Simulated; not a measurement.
# SrTiO3 (Tausonite): G0W0 on DFT+U starts

Aim: G0W0 for SrTiO3 (Tausonite) as the U on Ti d of the start is raised.

Main program and level: unnamed code; G0W0 on a series of starts, plane waves, PAW.

**The experiments to reproduce.**

- Gap 3.77 eV: direct gap (M0 critical point); spectroscopic ellipsometry, second-derivative fit; 300 K; bulk crystal (commercial single crystal) (“Optical probe of ferroelectric order in bulk and thin film perovskite titanates”, 2013, arxiv:1309.1245).

Most raw output is cut from this account.

## (1) Set-up

Symmetry: Pm-3m, No. 221, cubic system. The conventional cell has a = 3.905 Å, b = 3.905 Å, c = 3.905 Å, α = 90.00°, β = 90.00°, γ = 90.00°. Nearest to Sr lie 12 O at 2.76 Å. Nearest to Ti lie 6 O at 1.95 Å. O has 2 Ti at 1.95 Å and 4 Sr at 2.76 Å nearest. Farther neighbours and most contacts between anions are not listed.

The cell and positions come from the Crystallography Open Database and are kept as given unless a step says otherwise.

## (2) Start PBE

Now the one-shot GW correction: screening in the RPA, then the self-energy of the levels asked for. This step takes PAW set soft_1 files.

This step: G0W0 on PBE, plane waves, PAW; PAW set soft_1.

input.yaml reads:

```yaml
crystal:
  lattice:
    - [3.90528, 0.0, 0.0]
    - [0.0, 3.90528, 0.0]
    - [0.0, 0.0, 3.90528]
  atoms:
    - { symbol: Sr, position: [0.5, 0.5, 0.5] }
    - { symbol: Ti, position: [0.0, 0.0, 0.0] }
    - { symbol: O, position: [0.5, 0.0, 0.0] }
    - { symbol: O, position: [0.0, 0.5, 0.0] }
    - { symbol: O, position: [0.0, 0.0, 0.5] }
kpoints:
  mp_grid: { grid: [4, 4, 4] }
hamiltonian:
  xc: pbe
  pseudopotentials: { kind: paw, paw: { folder: soft_1 } }
scf:
  occupations: { method: fixed }
gw:
  n_empty_bands: 248
  ecut_chi: 150.0
  qp_bands: [v2, c2]
  qp_kpoints: band_edges
  screening: { model: contour_deformation }
```

The run is started by

```sh
$ dft run input.yaml --threads 3 --pin off --max-ram 92160MiB --backend cuda --events-out ev --progress --plain --runs-dir out --devices 1 --max-vram 13GiB
```

Wall time 12 s (1 × NVIDIA H100 80GB HBM3 (shared by 6 runs) with 3 threads of AMD EPYC 7R13 (Zen 3), shared host); peak memory 1.2 GiB; 17 s of CPU time.

This step gave:

- bands summed: 268
- RPA ε∞ on this mesh (eigenvalues): 6.542, 6.542, 6.542
- plane waves in the screening matrix: 251
- q-points in the mesh: 64
- G0W0 gap on the mesh: 3.404 eV
- k of the valence top: -0.5, -0.5, -0.5
- k of the conduction bottom: 0, 0, 0
- starting gap on the mesh: 1.872 eV
- Z at the valence top: 0.7164
- Z at the conduction bottom: 0.7368
- least direct G0W0 gap on the computed points: 3.747 eV

The gap on the mesh goes from 1.87 eV to 3.40 eV, a correction of +1.53 eV. Between the two edge states, bare exchange in place of the xc potential would open the gap by 12.75 eV, and correlation takes back 11.21 eV.

## (3) Start PBE+U(Ti-d,3)

A Hubbard term shifts the chosen shell in the start, and with it the screening and the orbitals.

This step: G0W0 on PBE+U, plane waves, PAW; PAW set soft_1.

input.yaml, as its differences from that of step 2:

```diff
@@ -15,2 +15,5 @@
   xc: pbe
+  hubbard:
+    projectors: ortho-atomic
+    sites: [{ species: Ti, l: d, u_eff: 3.0 }]
   pseudopotentials: { kind: paw, paw: { folder: soft_1 } }
```

The job ended after 8.5 s (1 × NVIDIA H100 80GB HBM3 (shared by 6 runs) with 3 threads; peak memory 1.2 GiB).

Numbers from this step:

```yaml
bands_summed: 268
rpa_eps_infinity_on_this_mesh_eigenvalues: 5.904, 5.904, 5.904
plane_waves_in_the_screening_matrix: 251
q_points_in_the_mesh: 64
g0w0_gap_on_the_mesh: 3.244 eV
k_of_the_valence_top: -0.5, -0.5, -0.5
k_of_the_conduction_bottom: 0, 0, 0
starting_gap_on_the_mesh: 2.223 eV
z_at_the_valence_top: 0.7261
z_at_the_conduction_bottom: 0.7389
least_direct_g0w0_gap_on_the_computed_points: 3.627 eV
```

Against the run with 4×4×4 mesh, 248 empty bands, screening to 150 eV, PAW set soft_1 files on PBE, the gap moves by −0.16 eV, while the start moved by +0.35 eV.

## (4) Start PBE+U(Ti-d,6)

input.yaml, as its differences from that of step 3:

```diff
@@ -17,3 +17,3 @@
     projectors: ortho-atomic
-    sites: [{ species: Ti, l: d, u_eff: 3.0 }]
+    sites: [{ species: Ti, l: d, u_eff: 6.0 }]
   pseudopotentials: { kind: paw, paw: { folder: soft_1 } }
```

Wall time 15 s (1 × NVIDIA H100 80GB HBM3 (shared by 6 runs) with 3 threads); peak memory 1.2 GiB.

This step gave:

```
bands summed                                 : 268
RPA ε∞ on this mesh (eigenvalues)            : 5.420, 5.420, 5.420
plane waves in the screening matrix          : 251
G0W0 gap on the mesh                         : 3.080 eV
k of the valence top                         : -0.5, -0.5, -0.5
k of the conduction bottom                   : 0, 0, 0
starting gap on the mesh                     : 2.666 eV
least direct G0W0 gap on the computed points : 3.502 eV
```

Against the run with 4×4×4 mesh, 248 empty bands, screening to 150 eV, PAW set soft_1 files on PBE+U(Ti-d,3), the gap moves by −0.16 eV, while the start moved by +0.44 eV.

## (5) Start PBE+U(Ti-d,10)

input.yaml, as its differences from that of step 4:

```diff
@@ -17,3 +17,3 @@
     projectors: ortho-atomic
-    sites: [{ species: Ti, l: d, u_eff: 6.0 }]
+    sites: [{ species: Ti, l: d, u_eff: 10.0 }]
   pseudopotentials: { kind: paw, paw: { folder: soft_1 } }
```

Run time: 17 s. Hardware: 1 × NVIDIA H100 80GB HBM3 (shared by 6 runs) with 3 threads; peak memory 1.2 GiB.

This step gave:

| Property | Result |
| --- | --- |
| bands summed | 268 |
| RPA ε∞ on this mesh (eigenvalues) | 4.966, 4.966, 4.966 |
| plane waves in the screening matrix | 251 |
| G0W0 gap on the mesh | 2.886 eV |
| k of the valence top | -0.5, -0.5, -0.5 |
| k of the conduction bottom | 0, 0, 0 |
| starting gap on the mesh | 3.455 eV |
| least direct G0W0 gap on the computed points | 3.358 eV |

Against the run with 4×4×4 mesh, 248 empty bands, screening to 150 eV, PAW set soft_1 files on PBE+U(Ti-d,6), the gap moves by −0.19 eV, while the start moved by +0.79 eV.

## (6) The series

All with 4×4×4 mesh, 248 empty bands, screening to 150 eV, PAW set soft_1 files. Times are wall times on 1 × NVIDIA H100 80GB HBM3 (shared by 6 runs) with 3 threads of AMD EPYC 7R13 (Zen 3), shared host, good to a factor of about two.

| U on Ti d (eV) | starting gap (eV) | G0W0 gap (eV) | shift (eV) | mean RPA ε∞ | time |
| --- | --- | --- | --- | --- | --- |
| 0 | 1.87 | 3.40 | +1.53 | 6.54 | 12 s |
| 3 | 2.22 | 3.24 | +1.02 | 5.90 | 8.5 s |
| 6 | 2.67 | 3.08 | +0.41 | 5.42 | 15 s |
| 10 | 3.46 | 2.89 | −0.57 | 4.97 | 17 s |

## (7) What came out

```json
{"PBE": "start 1.87 eV, G0W0 3.40 eV", "PBE+U(Ti-d,3)": "start 2.22 eV, G0W0 3.24 eV", "PBE+U(Ti-d,6)": "start 2.67 eV, G0W0 3.08 eV", "PBE+U(Ti-d,10)": "start 3.46 eV, G0W0 2.89 eV", "known limits": "not at the basis limit; no spin-orbit coupling; coarse k mesh"}
```

From 0 to 10 eV the starting gap changes by +1.58 eV and the G0W0 gap by −0.52 eV, while the mean ε∞ goes from 6.54 to 4.97. The correction changes sign near 7.68 eV, where start and G0W0 agree at about 3.00 eV. Against experiment, by G0W0@PBE: the direct gap of 3.75 eV lies −0.02 eV from the measured 3.77 eV (direct, 300 K, 2013). An exciton line or allowed optical edge lies below the quasiparticle gap by the binding energy; a forbidden edge can push the onset above it. The fundamental gap at the top of the series is 2.89 eV. These are gaps on a coarse mesh. The calculation has static nuclei and no excitons; a measured gap holds zero-point and thermal motion, which mostly lowers it. Bands and cutoff are finite, so the gap is not at the basis limit. The miss can reach some tenths of an eV and take either sign; the mesh is an error of its own. The 4×4×4 mesh is coarse for this cell (its supercell is 16 Å along the shortest edge). The RPA ε∞ on it, from the PBE start, is 6.54; such meshes misread the long-range screening, most where the gap is narrow. This is the ideal cubic cell; many perovskites, halides above all, are cubic only on average, and local tilts or off-centring can widen the gap. The many-body steps are scalar-relativistic: spin-orbit coupling is not in them.

[Paths, hosts, dates, memory and timing lines, banners, echoed tables and standing remarks are left out of the program output.]

[Logs are printed without paths, hosts, clocks, repeated set-up lines and the standing remarks that a program may print on its own settings, such as how far it seeks lower states.]

[Runs of the session that timed out or met a known fault of the program may be left out.]

[Cells called generated may have been cut or substituted from an entry of the Crystallography Open Database or the Materials Project.]

[Hosts, paths, dates, database ids (printed as entryN), source tags and the programs' standing remarks are cut or masked in the printed files.]
